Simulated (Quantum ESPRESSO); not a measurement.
# CoTe: which magnetic order is lowest

Does CoTe prefer parallel or opposed moments, or none?

Calculated with Quantum ESPRESSO 7.5; LDA; plane waves with GBRV 1.5 LDA potentials, no spin-orbit coupling.

The database entry behind the starting cell differs from later determinations by our own check (0.1 to 0.3 % short, probably kX units), so it need not match the best structure at ambient conditions.

### Step 1. The starting structure

The structure is hexagonal, space group P6_3/mmc (No. 194). The conventional cell has a = 3.886 Å, b = 3.886 Å, c = 5.360 Å, α = 90.00°, β = 90.00°, γ = 120.00°. Co has 6 Te at 2.61 Å and 2 Co at 2.68 Å nearest. Nearest to Te lie 6 Co at 2.61 Å. Farther neighbours and most contacts between anions are not listed.

Coordinates:

```cif
data_structure
_symmetry_space_group_name_H-M 'P6_3/mmc'
_symmetry_Int_Tables_number 194
_cell_length_a 3.8860
_cell_length_b 3.8860
_cell_length_c 5.3600
_cell_angle_alpha 90.000
_cell_angle_beta 90.000
_cell_angle_gamma 120.000
_cell_volume 70.10
loop_
_atom_site_label
_atom_site_type_symbol
_atom_site_symmetry_multiplicity
_atom_site_Wyckoff_symbol
_atom_site_fract_x
_atom_site_fract_y
_atom_site_fract_z
_atom_site_occupancy
Co1 Co 2 a 0.00000 0.00000 0.00000 1
Te1 Te 2 c 0.33333 0.66667 0.25000 1
```

The cell comes from the Crystallography Open Database.

### Step 2. Run 1, typed as ferro ++

The signs are those of the starting moments on the seeded atoms, the atoms that are given a moment.

File pw.in:

```
&CONTROL
  calculation = 'scf'
  prefix = 'pwscf'
  outdir = './tmp'
  pseudo_dir = './pseudo'
  disk_io = 'nowf'
/
&SYSTEM
  ibrav = 0
  celldm(1) = 8
  nat = 4
  ntyp = 2
  ecutwfc = 40
  ecutrho = 280
  nbnd = 35
  occupations = 'smearing'
  smearing = 'fd'
  degauss = 0.00367493
  nspin = 2
  starting_magnetization(1) = 0.1765
  starting_magnetization(2) = 0
/
&ELECTRONS
  conv_thr = 8d-09
  electron_maxstep = 150
  mixing_beta = 0.3
/
ATOMIC_SPECIES
Co     58.9332 co_lda_v1.2.uspp.F.UPF
Te    127.6000 te_lda_v1.uspp.F.UPF
CELL_PARAMETERS alat
   0.9179344650370    0.0000000000000    0.0000000000000
  -0.4589672325185    0.7949545657298    0.0000000000000
   0.0000000000000    0.0000000000000    1.2661165034993
ATOMIC_POSITIONS crystal
Co      0.0000000000    0.0000000000    0.0000000000
Co      0.0000000000    0.0000000000    0.5000000000
Te      0.3333333333    0.6666666667    0.2500000000
Te      0.6666666667    0.3333333333    0.7500000000
K_POINTS automatic
6 6 6 0 0 0
```

On the command line:

```
OMP_NUM_THREADS=1 mpirun -n 4 pw.x -nk 4 -in pw.in > pw.out
```

What it wrote:

```text
Program PWSCF v.7.5 starts

     Message from routine setup:
     using ibrav=0 with symmetry is DISCOURAGED, use correct ibrav instead

     K-points division:     npool     =       4
     Subspace diagonalization in iterative solution of the eigenvalue problem:

     G-vector sticks info
     --------------------
     sticks:   dense  smooth     PW     G-vecs:    dense   smooth      PW
     Sum        1039     595    187                37511    16151    2693

     Using Slab Decomposition

     bravais-lattice index     =            0
     lattice parameter (alat)  =       8.0000  a.u.
     unit-cell volume          =     473.0397 (a.u.)^3
     number of atoms/cell      =            4
     number of atomic types    =            2
     number of electrons       =        46.00
     number of Kohn-Sham states=           35
     kinetic-energy cutoff     =      40.0000  Ry
     charge density cutoff     =     280.0000  Ry
     scf convergence threshold =      8.0E-09
     mixing beta               =       0.3000
     number of iterations used =            8  plain     mixing
     Exchange-correlation= SLA  PZ   NOGX NOGC
                           (   1   1   0   0   0   0   0)

     celldm(1)=   8.000000  celldm(2)=   0.000000  celldm(3)=   0.000000
     celldm(4)=   0.000000  celldm(5)=   0.000000  celldm(6)=   0.000000

     crystal axes: (cart. coord. in units of alat)
               a(1) = (   0.917934   0.000000   0.000000 )
               a(2) = (  -0.458967   0.794955   0.000000 )
               a(3) = (   0.000000   0.000000   1.266117 )

     reciprocal axes: (cart. coord. in units 2 pi/alat)
               b(1) = (  1.089402  0.628967 -0.000000 )
               b(2) = (  0.000000  1.257934  0.000000 )
               b(3) = (  0.000000 -0.000000  0.789817 )

     PseudoPot. # 1 for Co read from file:
     co_lda_v1.2.uspp.F.UPF
     Pseudo is Ultrasoft + core correction, Zval = 17.0
     Generated by new atomic code, or converted to UPF format
     Using radial grid of  863 points,  6 beta functions with:
                l(1) =   0
                l(2) =   0
                l(3) =   1
                l(4) =   1
                l(5) =   2
                l(6) =   2
     Q(r) pseudized with  8 coefficients,  rinner =    1.200   1.200   1.200
                                                       1.200   1.200

     PseudoPot. # 2 for Te read from file:
     te_lda_v1.uspp.F.UPF
     Pseudo is Ultrasoft + core correction, Zval =  6.0
     Generated by new atomic code, or converted to UPF format
     Using radial grid of  891 points,  5 beta functions with:
                l(1) =   0
                l(2) =   0
                l(3) =   1
                l(4) =   1
                l(5) =   2
     Q(r) pseudized with  6 coefficients,  rinner =    1.800   1.800   1.800
                                                       1.800   1.800

     atomic species   valence    mass     pseudopotential
     Co               17.00    58.93320     Co( 1.00)
     Te                6.00   127.60000     Te( 1.00)

     Starting magnetic structure
     atomic species   magnetization
     Co              0.176
     Te              0.000

     24 Sym. Ops., with inversion, found (12 have fractional translation)

   Cartesian axes

     site n.     atom                  positions (alat units)
         1        Co     tau(   1) = (   0.0000000   0.0000000   0.0000000  )
         2        Co     tau(   2) = (   0.0000000   0.0000000   0.6330583  )
         3        Te     tau(   3) = (  -0.0000000   0.5299697   0.3165291  )
         4        Te     tau(   4) = (   0.4589672   0.2649849   0.9495874  )

     number of k points=    28  Fermi-Dirac smearing, width (Ry)=  0.0037
                       cart. coord. in units 2pi/alat
        k(    1) = (   0.0000000   0.0000000   0.0000000), wk =   0.0046296
        k(    2) = (   0.0000000   0.0000000   0.1316361), wk =   0.0092593
        k(    3) = (   0.0000000   0.0000000   0.2632722), wk =   0.0092593
        k(    4) = (   0.0000000   0.0000000  -0.3949084), wk =   0.0046296
        k(    5) = (   0.0000000   0.2096556   0.0000000), wk =   0.0277778
        [... 23 further k-points ...]

     Dense  grid:    37511 G-vectors     FFT dimensions: (  40,  40,  54)

     Smooth grid:    16151 G-vectors     FFT dimensions: (  30,  30,  48)

     Check: negative core charge=   -0.000012
     Generating pointlists ...
     new r_m :   0.2546 (alat units)  2.0371 (a.u.) for type    1
     new r_m :   0.2546 (alat units)  2.0371 (a.u.) for type    2

     Initial potential from superposition of free atoms

     starting charge      43.9996, renormalised to      46.0000
     Starting wfcs are   34 randomized atomic wfcs +    1 random wfcs

     Self-consistent Calculation

     iteration #  1     ecut=    40.00 Ry     beta= 0.30
     Davidson diagonalization with overlap
     ethr =  1.00E-02,  avg # of iterations =  5.4

     total energy              =    -641.62240540 Ry
     estimated scf accuracy    <      22.70900900 Ry

     total magnetization       =     3.97 Bohr mag/cell
     absolute magnetization    =     4.15 Bohr mag/cell

     iteration #  2     ecut=    40.00 Ry     beta= 0.30
     Davidson diagonalization with overlap
     ethr =  1.00E-02,  avg # of iterations =  3.0

     total energy              =    -648.42703147 Ry
     estimated scf accuracy    <      23.37439206 Ry

     total magnetization       =     0.30 Bohr mag/cell
     absolute magnetization    =     0.42 Bohr mag/cell

     iteration #  3     ecut=    40.00 Ry     beta= 0.30
     Davidson diagonalization with overlap
     ethr =  1.00E-02,  avg # of iterations =  2.0

     total energy              =    -649.46219084 Ry
     estimated scf accuracy    <       1.71079424 Ry

     total magnetization       =     1.31 Bohr mag/cell
     absolute magnetization    =     1.74 Bohr mag/cell

     [... further iterations left out ...]

     iteration # 17     ecut=    40.00 Ry     beta= 0.30
     Davidson diagonalization with overlap
     ethr =  1.37E-09,  avg # of iterations =  2.0

     total energy              =    -649.78273144 Ry
     estimated scf accuracy    <       0.00000056 Ry

     total magnetization       =     0.00 Bohr mag/cell
     absolute magnetization    =     0.00 Bohr mag/cell

     iteration # 18     ecut=    40.00 Ry     beta= 0.30
     Davidson diagonalization with overlap
     ethr =  1.23E-09,  avg # of iterations =  2.0

     total energy              =    -649.78273139 Ry
     estimated scf accuracy    <       0.00000006 Ry

     total magnetization       =     0.00 Bohr mag/cell
     absolute magnetization    =     0.00 Bohr mag/cell

     iteration # 19     ecut=    40.00 Ry     beta= 0.30
     Davidson diagonalization with overlap
     ethr =  1.35E-10,  avg # of iterations =  2.5

     total energy              =    -649.78273155 Ry
     estimated scf accuracy    <       0.00000003 Ry

     total magnetization       =    -0.00 Bohr mag/cell
     absolute magnetization    =     0.00 Bohr mag/cell

     iteration # 20     ecut=    40.00 Ry     beta= 0.30
     Davidson diagonalization with overlap
     ethr =  6.20E-11,  avg # of iterations =  1.5

     Magnetic moment per site  (integrated on atomic sphere of radius R)
     atom   1 (R=0.255)  charge= 15.9593  magn= -0.0001
     atom   2 (R=0.255)  charge= 15.9593  magn= -0.0001
     atom   3 (R=0.255)  charge=  2.9232  magn= -0.0000
     atom   4 (R=0.255)  charge=  2.9232  magn= -0.0000

     End of self-consistent calculation

     [... lines left out ...]
     the Fermi energy is    12.6998 ev

!    total energy              =    -649.78273157 Ry
     estimated scf accuracy    <          2.5E-10 Ry
     smearing contrib. (-TS)   =      -0.00232092 Ry
     internal energy E=F+TS    =    -649.78041066 Ry

     The total energy is F=E-TS. E is the sum of the following terms:
     one-electron contribution =    -479.53419938 Ry
     hartree contribution      =     263.38124754 Ry
     xc contribution           =     -93.67802648 Ry
     ewald contribution        =    -339.94943233 Ry

     total magnetization       =    -0.00 Bohr mag/cell
     absolute magnetization    =     0.00 Bohr mag/cell

     convergence has been achieved in  20 iterations

=------------------------------------------------------------------------------=
   JOB DONE.
=------------------------------------------------------------------------------=
```

Elapsed: 27 s, on 4 MPI ranks of Intel Xeon Platinum 8488C (Sapphire Rapids), shared host; peak memory 0.47 GiB; 1.8 min of CPU time.

Spin moment in the atom's sphere by atom:

| atom | spin moment in the atom's sphere (μB) |
| --- | --- |
| Co1 | -0.0001 |
| Co2 | -0.0001 |
| Te3 | 0.0000 |
| Te4 | 0.0000 |

This step gave:

```
smearing term TS       : 0.03158 eV
magnetization          : 0 μB
absolute magnetization : 0 μB
final state            : non-magnetic
```

Valence density in the ac plane at fractional y = 0.000, with atoms of Co within 0.2 Å of it. It is the smooth field of the valence electrons, not physical close to the nuclei.

Ten steps, logarithmic in the rise over the least value, from '0' (0 e/Å³) to '9' (43 e/Å³), each cell a mean:
```
97410000000258
65210000000135
21100000000012
00000000000000
00000000000000
10000000000000
22100000000012
75310000000146
98410000000268
98510000000268
76310000000147
43100000000123
11000000000001
00000000000000
00000000000000
11000000000001
54200000000124
87410000000257
98510000000269
```
Columns run along a (3.9 Å), rows up along c (5.4 Å). Atoms in or near the plane, at fractional coordinates: Co at (0.00, 0.00), Co at (0.00, 0.50).

### Step 3. Run 2, typed as antiferro q=(0,1/2,0) +−−+

The cell is doubled to 8 atoms to hold this order. The wavevector q is in fractions of the reciprocal vectors of the crystal's primitive cell, as the cells of these inputs are built from it; moments change sign between cells as cos(2π q·R).

File pw.in:

```
&CONTROL
  calculation = 'scf'
  prefix = 'pwscf'
  outdir = './tmp'
  pseudo_dir = './pseudo'
  disk_io = 'nowf'
/
&SYSTEM
  ibrav = 0
  celldm(1) = 8
  nat = 8
  ntyp = 3
  ecutwfc = 40
  ecutrho = 280
  nbnd = 59
  occupations = 'smearing'
  smearing = 'fd'
  degauss = 0.00367493
  nspin = 2
  starting_magnetization(1) = 0.1765
  starting_magnetization(2) = -0.1765
  starting_magnetization(3) = 0
/
&ELECTRONS
  conv_thr = 1.6d-08
  electron_maxstep = 150
  mixing_beta = 0.3
/
ATOMIC_SPECIES
Co1    58.9332 co_lda_v1.2.uspp.F.UPF
Co2    58.9332 co_lda_v1.2.uspp.F.UPF
Te    127.6000 te_lda_v1.uspp.F.UPF
CELL_PARAMETERS alat
   0.9179344650370    0.0000000000000    0.0000000000000
  -0.9179344650370    1.5899091314596    0.0000000000000
   0.0000000000000    0.0000000000000    1.2661165034993
ATOMIC_POSITIONS crystal
Co1     0.0000000000    0.0000000000    0.0000000000
Co2     0.0000000000    0.5000000000    0.0000000000
Co2     0.0000000000    0.0000000000    0.5000000000
Co1     0.0000000000    0.5000000000    0.5000000000
Te      0.3333333333    0.3333333334    0.2500000000
Te      0.3333333333    0.8333333333    0.2500000000
Te      0.6666666667    0.1666666666    0.7500000000
Te      0.6666666667    0.6666666666    0.7500000000
K_POINTS automatic
6 3 6 0 0 0
```

What it wrote:

```text
[banner, memory and clock lines left out]
Program PWSCF v.7.5 starts

     Message from routine setup:
     using ibrav=0 with symmetry is DISCOURAGED, use correct ibrav instead

     bravais-lattice index     =            0
     lattice parameter (alat)  =       8.0000  a.u.
     unit-cell volume          =     946.0795 (a.u.)^3
     number of atoms/cell      =            8
     number of atomic types    =            3
     number of electrons       =        92.00
     number of Kohn-Sham states=           59
     kinetic-energy cutoff     =      40.0000  Ry
     charge density cutoff     =     280.0000  Ry
     scf convergence threshold =      1.6E-08
     mixing beta               =       0.3000
     number of iterations used =            8  plain     mixing
     Exchange-correlation= SLA  PZ   NOGX NOGC
                           (   1   1   0   0   0   0   0)

     celldm(1)=   8.000000  celldm(2)=   0.000000  celldm(3)=   0.000000
     celldm(4)=   0.000000  celldm(5)=   0.000000  celldm(6)=   0.000000

     crystal axes: (cart. coord. in units of alat)
               a(1) = (   0.917934   0.000000   0.000000 )
               a(2) = (  -0.917934   1.589909   0.000000 )
               a(3) = (   0.000000   0.000000   1.266117 )

     reciprocal axes: (cart. coord. in units 2 pi/alat)
               b(1) = (  1.089402  0.628967 -0.000000 )
               b(2) = (  0.000000  0.628967  0.000000 )
               b(3) = (  0.000000 -0.000000  0.789817 )

     PseudoPot. # 1 for Co read from file:
     co_lda_v1.2.uspp.F.UPF
     Pseudo is Ultrasoft + core correction, Zval = 17.0

     PseudoPot. # 2 for Co read from file:
     co_lda_v1.2.uspp.F.UPF
     Pseudo is Ultrasoft + core correction, Zval = 17.0

     PseudoPot. # 3 for Te read from file:
     te_lda_v1.uspp.F.UPF
     Pseudo is Ultrasoft + core correction, Zval =  6.0

     atomic species   valence    mass     pseudopotential
     Co1              17.00    58.93320     Co( 1.00)
     Co2              17.00    58.93320     Co( 1.00)
     Te                6.00   127.60000     Te( 1.00)

     Starting magnetic structure
     atomic species   magnetization
     Co1             0.176
     Co2            -0.176
     Te              0.000

      8 Sym. Ops., with inversion, found ( 4 have fractional translation)

   Cartesian axes

     site n.     atom                  positions (alat units)
         1        Co1    tau(   1) = (   0.0000000   0.0000000   0.0000000  )
         2        Co2    tau(   2) = (  -0.4589672   0.7949546   0.0000000  )
         3        Co2    tau(   3) = (   0.0000000   0.0000000   0.6330583  )
         4        Co1    tau(   4) = (  -0.4589672   0.7949546   0.6330583  )
         5        Te     tau(   5) = (  -0.0000000   0.5299697   0.3165291  )
         6        Te     tau(   6) = (  -0.4589672   1.3249243   0.3165291  )
         7        Te     tau(   7) = (   0.4589672   0.2649849   0.9495874  )
         8        Te     tau(   8) = (   0.0000000   1.0599394   0.9495874  )

     number of k points=    32  Fermi-Dirac smearing, width (Ry)=  0.0037
                       cart. coord. in units 2pi/alat
        k(    1) = (   0.0000000   0.0000000   0.0000000), wk =   0.0092593
        k(    2) = (   0.0000000   0.0000000   0.1316361), wk =   0.0185185
        k(    3) = (   0.0000000   0.0000000   0.2632722), wk =   0.0185185
        k(    4) = (   0.0000000   0.0000000  -0.3949084), wk =   0.0092593
        k(    5) = (   0.0000000   0.2096556   0.0000000), wk =   0.0185185
        [... 27 further k-points ...]

     Dense  grid:    74897 G-vectors     FFT dimensions: (  40,  80,  54)

     Smooth grid:    32307 G-vectors     FFT dimensions: (  30,  60,  48)

     Check: negative core charge=   -0.000012
     Generating pointlists ...
     new r_m :   0.2546 (alat units)  2.0371 (a.u.) for type    1
     new r_m :   0.2546 (alat units)  2.0371 (a.u.) for type    2
     new r_m :   0.2546 (alat units)  2.0371 (a.u.) for type    3

     Initial potential from superposition of free atoms

     starting charge      87.9992, renormalised to      92.0000
     Starting wfcs are   68 randomized atomic wfcs

     Self-consistent Calculation

     iteration #  1     ecut=    40.00 Ry     beta= 0.30
     Davidson diagonalization with overlap
     ethr =  1.00E-02,  avg # of iterations =  3.9

     total energy              =   -1283.77737362 Ry
     estimated scf accuracy    <      44.18083859 Ry

     total magnetization       =     0.00 Bohr mag/cell
     absolute magnetization    =     8.62 Bohr mag/cell

     iteration #  2     ecut=    40.00 Ry     beta= 0.30
     Davidson diagonalization with overlap
     ethr =  1.00E-02,  avg # of iterations =  3.2

     total energy              =   -1296.79802610 Ry
     estimated scf accuracy    <      45.59225884 Ry

     total magnetization       =    -0.00 Bohr mag/cell
     absolute magnetization    =     0.74 Bohr mag/cell

     [... further iterations left out ...]

     iteration # 22     ecut=    40.00 Ry     beta= 0.30
     Davidson diagonalization with overlap
     ethr =  1.30E-10,  avg # of iterations =  3.2

     total energy              =   -1299.56546309 Ry
     estimated scf accuracy    <       0.00000009 Ry

     total magnetization       =     0.00 Bohr mag/cell
     absolute magnetization    =     0.01 Bohr mag/cell

     iteration # 23     ecut=    40.00 Ry     beta= 0.30
     Davidson diagonalization with overlap
     ethr =  9.66E-11,  avg # of iterations =  2.0

     Magnetic moment per site  (integrated on atomic sphere of radius R)
     atom   1 (R=0.255)  charge= 15.9593  magn= -0.0003
     atom   2 (R=0.255)  charge= 15.9592  magn=  0.0007
     atom   3 (R=0.255)  charge= 15.9592  magn=  0.0007
     atom   4 (R=0.255)  charge= 15.9593  magn= -0.0003
     atom   5 (R=0.255)  charge=  2.9233  magn=  0.0000
     atom   6 (R=0.255)  charge=  2.9233  magn=  0.0000
     atom   7 (R=0.255)  charge=  2.9233  magn=  0.0000
     atom   8 (R=0.255)  charge=  2.9233  magn=  0.0000

     End of self-consistent calculation

     [... lines left out ...]
     the Fermi energy is    12.6998 ev

!    total energy              =   -1299.56546313 Ry
     estimated scf accuracy    <       0.00000002 Ry
     smearing contrib. (-TS)   =      -0.00464193 Ry
     internal energy E=F+TS    =   -1299.56082120 Ry

     The total energy is F=E-TS. E is the sum of the following terms:
     one-electron contribution =    -959.06545416 Ry
     hartree contribution      =     526.75928613 Ry
     xc contribution           =    -187.35578851 Ry
     ewald contribution        =    -679.89886466 Ry

     total magnetization       =     0.00 Bohr mag/cell
     absolute magnetization    =     0.00 Bohr mag/cell

     convergence has been achieved in  23 iterations
```

It took 2.3 min on 4 MPI ranks; peak memory 0.93 GiB; 9.1 min of CPU time.

Spin moment in the atom's sphere by atom:

| atom | spin moment in the atom's sphere (μB) |
| --- | --- |
| Co1 | -0.0003 |
| Co2 | 0.0007 |
| Co3 | 0.0007 |
| Co4 | -0.0003 |
| Te5 | 0.0000 |
| Te6 | 0.0000 |
| Te7 | 0.0000 |
| Te8 | 0.0000 |

This step gave:

```yaml
smearing_term_ts: 0.06316 eV
magnetization: 0 μB
absolute_magnetization: 0 μB
final_state: non-magnetic
```

Valence density in the bc plane at fractional x = 0.000, with atoms of Co within 0.2 Å of it. It is the smooth field of the valence electrons, not physical close to the nuclei.

Values in e/Å³, 8 rows by 16 columns, each cell a mean:
```
13  2  0  0  0  0  1  8 13  2  0  0  0  0  1  8
 0  0  0  0  0  0  0  0  0  0  0  0  0  0  0  0
 1  0  0  0  0  0  0  1  1  0  0  0  0  0  0  1
23  3  0  0  0  0  1 13 23  3  0  0  0  0  1 13
13  2  0  0  0  0  1  8 13  2  0  0  0  0  1  8
 0  0  0  0  0  0  0  0  0  0  0  0  0  0  0  0
 1  0  0  0  0  0  0  1  1  0  0  0  0  0  0  1
24  3  0  0  0  0  1 14 24  3  0  0  0  0  1 14
```
Columns run along b (7.8 Å), rows up along c (5.4 Å). Atoms in or near the plane, at fractional coordinates: Co at (0.00, 0.00), Co at (0.50, 0.00), Co at (0.00, 0.50), Co at (0.50, 0.50).

[end of part 1 of 2]

[Logs and program files are shortened in this print: banners, set-up blocks, solver, clock and traceback lines can be left out without a mark of their own.]

[Logs are printed without paths, hosts, clocks, repeated set-up lines and the standing remarks that a program may print on its own settings, such as how far it seeks lower states.]

[Hosts, paths, dates, database ids (printed as entryN), source tags and the programs' standing remarks are cut or masked in the printed files.]

[Where a cell is said to come from a database of computed structures, the database is the Materials Project.]
